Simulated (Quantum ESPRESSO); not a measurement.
**C (Diamond) under biaxial strain, [111] free**

How do the gap, the valleys and the masses of C (Diamond) change in a film strained to its substrate, grown along [111]? The cell was relaxed beforehand at this level; its volume lies 1.1 % under that of the starting entry.

Main program and level: Quantum ESPRESSO 7.5; DFT PBEsol, scalar-relativistic, plane waves, GBRV ultrasoft pseudopotentials.

### 1. The starting structure

Symmetry: Fd-3m, No. 227, cubic system. The conventional cell has a = 3.554 Å, b = 3.554 Å, c = 3.554 Å, α = 90.00°, β = 90.00°, γ = 90.00°. Nearest to C lie 4 C at 1.54 Å.

Coordinates:

```cif
data_structure
_symmetry_space_group_name_H-M 'P 1'
_symmetry_Int_Tables_number 1
_cell_length_a 2.5131
_cell_length_b 2.5131
_cell_length_c 2.5131
_cell_angle_alpha 60.000
_cell_angle_beta 60.000
_cell_angle_gamma 60.000
_cell_volume 11.22
loop_
_atom_site_label
_atom_site_type_symbol
_atom_site_fract_x
_atom_site_fract_y
_atom_site_fract_z
_atom_site_occupancy
C1 C 0.50000 0.50000 0.50000 1
C2 C 0.75000 0.75000 0.75000 1
```

### 2. Ground state

The ground state of the cell from which the strained cells are made.

The input, scf.in:

```
 &control
    calculation='scf',
    prefix='x',
    outdir='./tmp',
    pseudo_dir='./pseudo',
    tprnfor=.true.,
    tstress=.true.,
 /
 &system
    ibrav=0,
    nat=2,
    ntyp=1,
    ecutwfc=45.0,
    ecutrho=270.0,
    occupations='fixed',
    nbnd=6,
 /
 &electrons
    conv_thr=1.0d-12,
    mixing_beta=0.7,
    electron_maxstep=100,
 /
ATOMIC_SPECIES
 C      12.0110  C.upf
CELL_PARAMETERS angstrom
     0.000000000    1.777049355    1.777049355
     1.777049355    0.000000000    1.777049355
     1.777049355    1.777049355    0.000000000
ATOMIC_POSITIONS crystal
 C      0.500000000   0.500000000   0.500000000
 C      0.750000000   0.750000000   0.750000000
K_POINTS automatic
 8 8 8 0 0 0
```

Launch:

```
> OMP_NUM_THREADS=1 mpirun -n 3 pw.x -nk 3 -in scf.in > scf.out
```

Output:

```text
Program PWSCF v.7.5

     This program is part of the open-source Quantum ESPRESSO suite
     for quantum simulation of materials; please cite
         "P. Giannozzi et al., J. Phys.:Condens. Matter 21 395502 (2009);
         "P. Giannozzi et al., J. Phys.:Condens. Matter 29 465901 (2017);
         "P. Giannozzi et al., J. Chem. Phys. 152 154105 (2020);
     in publications or presentations arising from this work. More details at

     Message from routine setup:
[...]
Total force =     0.000000     Total SCF correction =     0.000000

     Computing stress (Cartesian axis) and pressure

          total   stress  (Ry/bohr**3)                   (kbar)     P=        0.31
[...]
-0.00000000   0.00000208   0.00000000           -0.00        0.31        0.00
   0.00000000   0.00000000   0.00000208            0.00        0.00        0.31

     Writing all to output data dir ./tmp/x.save/ :
     XML data file, charge density, pseudopotentials, collected wavefunctions

   JOB DONE.
[key lines of the parts left out:]
!    total energy              =     -22.94753184 Ry
convergence has been achieved in   8 iterations
```

It took 2.3 s on 3 MPI ranks of Intel Xeon at 2.80GHz (Skylake/Cascade Lake), shared host; peak memory 0.08 GiB; 6.2 s of CPU time.

A gap read on the k-mesh alone can miss the band edges.

Numbers from this step:

```
free energy                  : -312.2171 eV
energy per atom              : -156.1085 eV
volume per atom              : 5.612 Å³
pressure                     : 0.031 GPa
gap on the ground-state mesh : 4.037 eV
```

At this level the gap is 4.04 eV on the k-mesh of the self-consistent run, which can miss the band edges.

### 3. Cell, strain +0 %

The unstrained member of the series.

The input, scf.in:

```
 &control
    calculation='scf',
    prefix='x',
    outdir='./tmp',
    pseudo_dir='./pseudo',
    tprnfor=.true.,
    tstress=.true.,
 /
 &system
    ibrav=0,
    nat=2,
    ntyp=1,
    ecutwfc=45.0,
    ecutrho=270.0,
    occupations='smearing',
    smearing='gaussian',
    degauss=0.001,
 /
 &electrons
    conv_thr=1.0d-10,
    mixing_beta=0.7,
    electron_maxstep=100,
 /
ATOMIC_SPECIES
 C      12.0110  C.upf
CELL_PARAMETERS angstrom
     0.000030119    1.777079474    1.777079474
     1.777079474    0.000030119    1.777079474
     1.777079474    1.777079474    0.000030119
ATOMIC_POSITIONS crystal
 C      0.500000000   0.500000000   0.500000000
 C      0.750000000   0.750000000   0.750000000
K_POINTS automatic
 8 8 8 0 0 0
```

Output:

```text
[banner, memory and clock lines left out]
Program PWSCF v.7.5

     Message from routine setup:
     using ibrav=0 with symmetry is DISCOURAGED, use correct ibrav instead

     G-vector sticks info

     bravais-lattice index     =            0
     lattice parameter (alat)  =       4.7492  a.u.
     unit-cell volume          =      75.7419 (a.u.)^3
     number of atoms/cell      =            2
     number of atomic types    =            1
[...]
Total force =     0.000007     Total SCF correction =     0.000000

     Computing stress (Cartesian axis) and pressure

          total   stress  (Ry/bohr**3)                   (kbar)     P=        0.19
   0.00000132  -0.00000067  -0.00000067            0.19       -0.10       -0.10
  -0.00000067   0.00000132  -0.00000067           -0.10        0.19       -0.10
  -0.00000067  -0.00000067   0.00000132           -0.10       -0.10        0.19

     XML data file, charge density, pseudopotentials, collected wavefunctions
[key lines of the parts left out:]
!    total energy              =     -22.94753184 Ry
the Fermi energy is    16.0228 ev
convergence has been achieved in   7 iterations
```

The job ended after 3.3 s (3 MPI ranks; peak memory 0.08 GiB).

The pressure is 0.02 GPa.

The run ends at a pressure of 0.02 GPa, with forces up to 1.2e-4 eV/Å.

### 4. Band edges, strain +0 %

Central differences along 13 directions give the curvature at each extremum. Two step lengths are used, which the caption names.

The input, bands.in:

```
 &control
  verbosity = 'high'
    calculation='bands',
    prefix='x',
    outdir='./tmp',
    pseudo_dir='./pseudo',
 /
 &system
  nbnd = 12
    ibrav=0,
    nat=2,
    ntyp=1,
    ecutwfc=45.0,
    ecutrho=270.0,
    occupations='smearing',
    smearing='gaussian',
    degauss=0.001,
 /
 &electrons
  diago_full_acc = .true.
  diago_thr_init = 1.0d-9
    conv_thr=1.0d-10,
    mixing_beta=0.7,
    electron_maxstep=100,
 /
ATOMIC_SPECIES
 C      12.0110  C.upf
CELL_PARAMETERS angstrom
     0.000030119    1.777079474    1.777079474
     1.777079474    0.000030119    1.777079474
     1.777079474    1.777079474    0.000030119
ATOMIC_POSITIONS crystal
 C      0.500000000   0.500000000   0.500000000
 C      0.750000000   0.750000000   0.750000000
K_POINTS crystal
 159
   0.000000000  0.367314811  0.367314811 1
   0.000000192  0.378628051  0.378628051 1
   0.011313239  0.367315003  0.378628051 1
   0.011313239  0.378628051  0.367315003 1
   0.007999804  0.375314615  0.383314148 1
  -0.007999533  0.375314344  0.367314811 1
   0.007999804  0.383314148  0.375314615 1
  -0.007999533  0.367314811  0.375314344 1
      [... 151 more points cut here ...]
```

Launch:

```
> OMP_NUM_THREADS=1 mpirun -n 3 pw.x -nk 3 -in bands.in > bands.out
```

Output:

```text
[banner, memory and clock lines left out]
Program PWSCF v.7.5

     Atomic positions and unit cell read from directory:
     ./tmp/x.save/

     Message from routine setup:
     using ibrav=0 with symmetry is DISCOURAGED, use correct ibrav instead

     G-vector sticks info

     bravais-lattice index     =            0
     lattice parameter (alat)  =       4.7492  a.u.
     unit-cell volume          =      75.7419 (a.u.)^3
     number of atoms/cell      =            2
     number of atomic types    =            1
     number of electrons       =         8.00
[...]
35.5868  36.9467  46.8970  47.5568

          k = 0.5195 0.0160-0.0000 (   387 PWs)   bands (ev):

    -3.2211   5.1705   7.7444   7.7545  17.5783  20.3033  28.5389  28.5602
    35.4432  36.8746  46.3827  47.7522

          k = 0.5195-0.0000 0.0160 (   387 PWs)   bands (ev):

    -3.2211   5.1705   7.7444   7.7545  17.5783  20.3033  28.5389  28.5602
    35.4432  36.8746  46.3827  47.7522

     [... levels at further points cut ...]
          k = 0.0527 0.0158-0.0185 (   377 PWs)   bands (ev):

    -8.0674  13.1593  13.2976  13.4346  19.0946  19.3619  19.3920  27.1932
    32.7385  38.2814  39.6676  40.8829

     XML data file, pseudopotentials, collected wavefunctions
```

Wall time 5.4 s (3 MPI ranks); peak memory 0.08 GiB; 15 s of CPU time.

Principal masses from central differences at 0.008 and 0.03 1/Å; none where several bands meet, where no mass tensor could be fitted or where the gap at the point is too small for a parabola; 0.04 and 0.08 1/Å away from Γ, extrapolated to zero step, since the plane-wave count jumps with k; further search points (duplicates, points on the flank of a listed extremum, points without a mass tensor) are left out. Band extrema:

| band | point | k1 | k2 | k3 | valleys in the zone | degeneracy | E - E_VBM (eV) | direct gap there (eV) | m1 (m_e) | m2 (m_e) | m3 (m_e) | DOS mass of one valley (m_e) | conductivity mass (m_e) | non-parabolicity (1/eV) |
| --- | --- | --- | --- | --- | --- | --- | --- | --- | --- | --- | --- | --- | --- | --- |
| conduction | (0,0.37,0.37) | 0 | 0.3673 | 0.3673 | 6 | 1 | 4.035 | 9.799 | 0.286 | 0.286 | 1.62 | 0.51 | 0.394 | - |
| valence | Γ | 0 | 0 | 0 | 1 | 3 | 0 | 5.567 | - | - | - | - | - | - |

The gap is 4.035 eV.

### 5. Cell, strain -0.5 %

The strain in the plane is imposed. The free axis is adjusted in a few runs until its stress vanishes, with the ions relaxed where symmetry leaves them free; the last run is shown.

The input, relax.in:

```
 &control
    calculation='relax',
    prefix='x',
    outdir='./tmp',
    pseudo_dir='./pseudo',
    tprnfor=.true.,
    tstress=.true.,
    forc_conv_thr=1.5d-04,
    etot_conv_thr=1.0d-06,
    nstep=40,
 /
 &system
    ibrav=0,
    nat=2,
    ntyp=1,
    ecutwfc=45.0,
    ecutrho=270.0,
    occupations='smearing',
    smearing='gaussian',
    degauss=0.001,
 /
 &electrons
    conv_thr=1.0d-10,
    mixing_beta=0.7,
    electron_maxstep=100,
 /
 &ions
 /
ATOMIC_SPECIES
 C      12.0110  C.upf
CELL_PARAMETERS angstrom
     0.006595893    1.774760001    1.774760001
     1.774760001    0.006595893    1.774760001
     1.774760001    1.774760001    0.006595893
ATOMIC_POSITIONS crystal
 C      0.500000000   0.500000000   0.500000000
 C      0.750000000   0.750000000   0.750000000
K_POINTS automatic
 8 8 8 0 0 0
```

Launch:

```
> OMP_NUM_THREADS=1 mpirun -n 3 pw.x -nk 3 -in relax.in > relax.out
```

Output:

```text
[banner, memory and clock lines left out]
Program PWSCF v.7.5

     Message from routine setup:
     using ibrav=0 with symmetry is DISCOURAGED, use correct ibrav instead

     G-vector sticks info

     bravais-lattice index     =            0
     lattice parameter (alat)  =       4.7430  a.u.
     unit-cell volume          =      75.0270 (a.u.)^3
     number of atoms/cell      =            2
     number of atomic types    =            1
[...]
bfgs converged in   3 scf cycles and   2 bfgs steps
     (criteria: energy <  1.0E-06 Ry, force <  1.5E-04 Ry/Bohr)

     End of BFGS Geometry Optimization

     Final energy             =     -22.9473467590 Ry

     File ./tmp/x.bfgs deleted, as requested
Begin final coordinates

ATOMIC_POSITIONS (crystal)
C                0.5000593716        0.5000593716        0.5000593716
C                0.7499406284        0.7499406284        0.7499406284
End final coordinates

     XML data file, charge density, pseudopotentials, collected wavefunctions
[key lines of the parts left out:]
!    total energy              =     -22.94734676 Ry
the Fermi energy is    16.2404 ev
convergence has been achieved in   4 iterations
```

The job ended after 6.8 s (3 MPI ranks; peak memory 0.22 GiB; 19 s of CPU time).

Hardly anything moved in the relaxation; the energy changed by under 0.2 meV an atom.

With a free strain of +0.06 %, built into this cell, the stress on the free axis is gone.

### 6. Band edges, strain -0.5 %

The input, bands.in:

```
 &control
  verbosity = 'high'
    calculation='bands',
    prefix='x',
    outdir='./tmp',
    pseudo_dir='./pseudo',
 /
 &system
  nbnd = 12
    ibrav=0,
    nat=2,
    ntyp=1,
    ecutwfc=45.0,
    ecutrho=270.0,
    occupations='smearing',
    smearing='gaussian',
    degauss=0.001,
 /
 &electrons
  diago_full_acc = .true.
  diago_thr_init = 1.0d-9
    conv_thr=1.0d-10,
    mixing_beta=0.7,
    electron_maxstep=100,
 /
 ATOMIC_SPECIES
 C      12.0110  C.upf
CELL_PARAMETERS angstrom
     0.006595893    1.774760001    1.774760001
     1.774760001    0.006595893    1.774760001
     1.774760001    1.774760001    0.006595893
ATOMIC_POSITIONS crystal
 C      0.500059372   0.500059372   0.500059372
 C      0.749940628   0.749940628   0.749940628
K_POINTS crystal
 212
  -0.000836941  0.367323674  0.367323674 1
  -0.000794950  0.378622147  0.378622147 1
   0.010461532  0.367365665  0.378622147 1
   0.010461532  0.378622147  0.367365665 1
   0.007181978  0.375342593  0.383302128 1
  -0.008796476  0.375283209  0.367323674 1
   0.007181978  0.383302128  0.375342593 1
  -0.008796476  0.367323674  0.375283209 1
      [... 204 more points cut here ...]
```

Launch:

```
> OMP_NUM_THREADS=1 mpirun -n 3 pw.x -nk 3 -in bands.in > bands.out
```

Output:

```text
[banner, memory and clock lines left out]
Program PWSCF v.7.5

     Atomic positions and unit cell read from directory:
     ./tmp/x.save/

     Message from routine setup:
     using ibrav=0 with symmetry is DISCOURAGED, use correct ibrav instead

     G-vector sticks info

     bravais-lattice index     =            0
     lattice parameter (alat)  =       4.7430  a.u.
     unit-cell volume          =      75.0270 (a.u.)^3
     number of atoms/cell      =            2
     number of atomic types    =            1
     number of electrons       =         8.00
[...]
35.9609  37.2811  47.2276  47.8904

          k = 0.5210 0.0144-0.0016 (   385 PWs)   bands (ev):

    -3.1339   5.2956   7.8241   7.9050  17.7713  20.4958  28.8523  28.8639
    35.8128  37.2062  46.7445  48.0975

          k = 0.5210-0.0016 0.0144 (   385 PWs)   bands (ev):

    -3.1339   5.2956   7.8241   7.9050  17.7713  20.4958  28.8523  28.8639
    35.8128  37.2062  46.7445  48.0975

     [... levels at further points cut ...]
          k = 0.0204-0.0165-0.0200 (   366 PWs)   bands (ev):

    -8.0655  13.5527  13.6454  13.6633  19.2345  19.3951  19.4296  27.5574
    32.9609  39.7148  39.8506  41.1137

     XML data file, pseudopotentials, collected wavefunctions
```

It took 7.3 s on 3 MPI ranks; peak memory 0.22 GiB.

Principal masses from central differences at 0.008 and 0.03 1/Å; none where several bands meet, where no mass tensor could be fitted or where the gap at the point is too small for a parabola; 0.04 and 0.08 1/Å away from Γ, extrapolated to zero step, since the plane-wave count jumps with k; further search points (duplicates, points on the flank of a listed extremum, points without a mass tensor) are left out. Band extrema:

| band | point | k1 | k2 | k3 | valleys in the zone | degeneracy | E - E_VBM (eV) | direct gap there (eV) | m1 (m_e) | m2 (m_e) | m3 (m_e) | DOS mass of one valley (m_e) | conductivity mass (m_e) | non-parabolicity (1/eV) |
| --- | --- | --- | --- | --- | --- | --- | --- | --- | --- | --- | --- | --- | --- | --- |
| conduction | (0,0.37,0.37) | -8.00e-4 | 0.3673 | 0.3673 | 6 | 1 | 4.046 | 9.837 | 0.276 | 0.296 | 1.64 | 0.511 | 0.394 | - |
| valence | Γ | 0 | 0 | 0 | 1 | 2 | 0 | 5.479 | - | - | - | - | - | - |

The gap is 4.046 eV, +11 meV against the first member of the series.

### 7. Cell, strain +0.5 %

Edit relax.in of step 5 so:

```diff
@@ -31,5 +31,5 @@
 CELL_PARAMETERS angstrom
-     0.006595893    1.774760001    1.774760001
-     1.774760001    0.006595893    1.774760001
-     1.774760001    1.774760001    0.006595893
+    -0.006525940    1.779408662    1.779408662
+     1.779408662   -0.006525940    1.779408662
+     1.779408662    1.779408662   -0.006525940
 ATOMIC_POSITIONS crystal
```

Launch:

```
> OMP_NUM_THREADS=1 mpirun -n 3 pw.x -nk 3 -in relax.in > relax.out
```

Output:

```text
[banner, memory and clock lines left out]
Program PWSCF v.7.5

     Message from routine setup:
     using ibrav=0 with symmetry is DISCOURAGED, use correct ibrav instead

     G-vector sticks info

     bravais-lattice index     =            0
     lattice parameter (alat)  =       4.7554  a.u.
     unit-cell volume          =      76.4604 (a.u.)^3
     number of atoms/cell      =            2
     number of atomic types    =            1
[...]
bfgs converged in   3 scf cycles and   2 bfgs steps
     (criteria: energy <  1.0E-06 Ry, force <  1.5E-04 Ry/Bohr)

     End of BFGS Geometry Optimization

     Final energy             =     -22.9473872727 Ry

     File ./tmp/x.bfgs deleted, as requested
Begin final coordinates

ATOMIC_POSITIONS (crystal)
C                0.4999472565        0.4999472565        0.4999472565
C                0.7500527435        0.7500527435        0.7500527435
End final coordinates

     XML data file, charge density, pseudopotentials, collected wavefunctions
[key lines of the parts left out:]
!    total energy              =     -22.94738727 Ry
the Fermi energy is    15.8134 ev
convergence has been achieved in   4 iterations
```

Elapsed: 6 s, on 3 MPI ranks; peak memory 0.22 GiB; 17 s of CPU time.

No atom moved by 0.005 Å in the relaxation.

With a free strain of -0.05 %, built into this cell, the stress on the free axis is gone.

### 8. Band edges, strain +0.5 %

The input, bands.in:

```
 &control
  verbosity = 'high'
    calculation='bands',
    prefix='x',
    outdir='./tmp',
    pseudo_dir='./pseudo',
 /
 &system
  nbnd = 12
    ibrav=0,
    nat=2,
    ntyp=1,
    ecutwfc=45.0,
    ecutrho=270.0,
    occupations='smearing',
    smearing='gaussian',
    degauss=0.001,
 /
 &electrons
  diago_full_acc = .true.
  diago_thr_init = 1.0d-9
    conv_thr=1.0d-10,
    mixing_beta=0.7,
    electron_maxstep=100,
 /
 ATOMIC_SPECIES
 C      12.0110  C.upf
CELL_PARAMETERS angstrom
    -0.006525940    1.779408662    1.779408662
     1.779408662   -0.006525940    1.779408662
     1.779408662    1.779408662   -0.006525940
ATOMIC_POSITIONS crystal
 C      0.499947256   0.499947256   0.499947256
 C      0.750052744   0.750052744   0.750052744
K_POINTS crystal
 212
   0.000796340  0.367469070  0.367469070 1
   0.000754794  0.378797137  0.378797137 1
   0.012124407  0.367427524  0.378797137 1
   0.012124407  0.378797137  0.367427524 1
   0.008777116  0.375449846  0.383489376 1
  -0.007243191  0.375508600  0.367469070 1
   0.008777116  0.383489376  0.375449846 1
  -0.007243191  0.367469070  0.375508600 1
      [... 204 more points cut here ...]
```

Launch:

```
> OMP_NUM_THREADS=1 mpirun -n 3 pw.x -nk 3 -in bands.in > bands.out
```

Output:

```text
[banner, memory and clock lines left out]
Program PWSCF v.7.5

     Atomic positions and unit cell read from directory:
     ./tmp/x.save/

     Message from routine setup:
     using ibrav=0 with symmetry is DISCOURAGED, use correct ibrav instead

     G-vector sticks info

     bravais-lattice index     =            0
     lattice parameter (alat)  =       4.7554  a.u.
     unit-cell volume          =      76.4604 (a.u.)^3
     number of atoms/cell      =            2
     number of atomic types    =            1
     number of electrons       =         8.00
[...]
35.2217  36.6210  46.5623  47.2025

          k = 0.5182 0.0175 0.0015 (   387 PWs)   bands (ev):

    -3.3026   5.0400   7.5949   7.6740  17.3844  20.1122  28.2301  28.2629
    35.0826  36.5519  46.0239  47.4097

          k = 0.5182 0.0015 0.0175 (   387 PWs)   bands (ev):

    -3.3026   5.0400   7.5949   7.6740  17.3844  20.1122  28.2301  28.2629
    35.0826  36.5519  46.0239  47.4097

     [... levels at further points cut ...]
          k = 0.0203-0.0167-0.0201 (   394 PWs)   bands (ev):

    -8.1538  13.1954  13.3018  13.3282  18.8948  18.9288  19.0490  26.7817
    32.3705  39.1959  39.2863  40.5116

     XML data file, pseudopotentials, collected wavefunctions
```

Run time: 6.2 s. Hardware: 3 MPI ranks; peak memory 0.22 GiB; 18 s of CPU time.

Principal masses from central differences at 0.008 and 0.03 1/Å; none where several bands meet, where no mass tensor could be fitted or where the gap at the point is too small for a parabola; 0.04 and 0.08 1/Å away from Γ, extrapolated to zero step, since the plane-wave count jumps with k; further search points (duplicates, points on the flank of a listed extremum, points without a mass tensor) are left out; none for the valence maximum, since another band lies close below it and the curvature changes within a few kT or between the two step lengths. Band extrema:

| band | point | k1 | k2 | k3 | valleys in the zone | degeneracy | E - E_VBM (eV) | direct gap there (eV) | m1 (m_e) | m2 (m_e) | m3 (m_e) | DOS mass of one valley (m_e) | conductivity mass (m_e) | non-parabolicity (1/eV) |
| --- | --- | --- | --- | --- | --- | --- | --- | --- | --- | --- | --- | --- | --- | --- |
| conduction | (0,0.37,0.37) | 8.00e-4 | 0.3675 | 0.3675 | 6 | 1 | 4 | 9.684 | 0.277 | 0.296 | 1.62 | 0.51 | 0.394 | - |
| valence | Γ | 0 | 0 | 0 | 1 | 1 | 0 | 5.479 | - | - | - | - | - | - |

The gap is 4.000 eV, -35 meV against the first member of the series.

(Part 1 of 3 ends here.)

[Launcher and loader lines and one remark on files are left out of these logs.]

[Logs are printed without paths, hosts, clocks, repeated set-up lines and the standing remarks that a program may print on its own settings, such as how far it seeks lower states.]

[Hosts, paths, dates, database ids (printed as entryN), source tags and the programs' standing remarks are cut or masked in the printed files.]
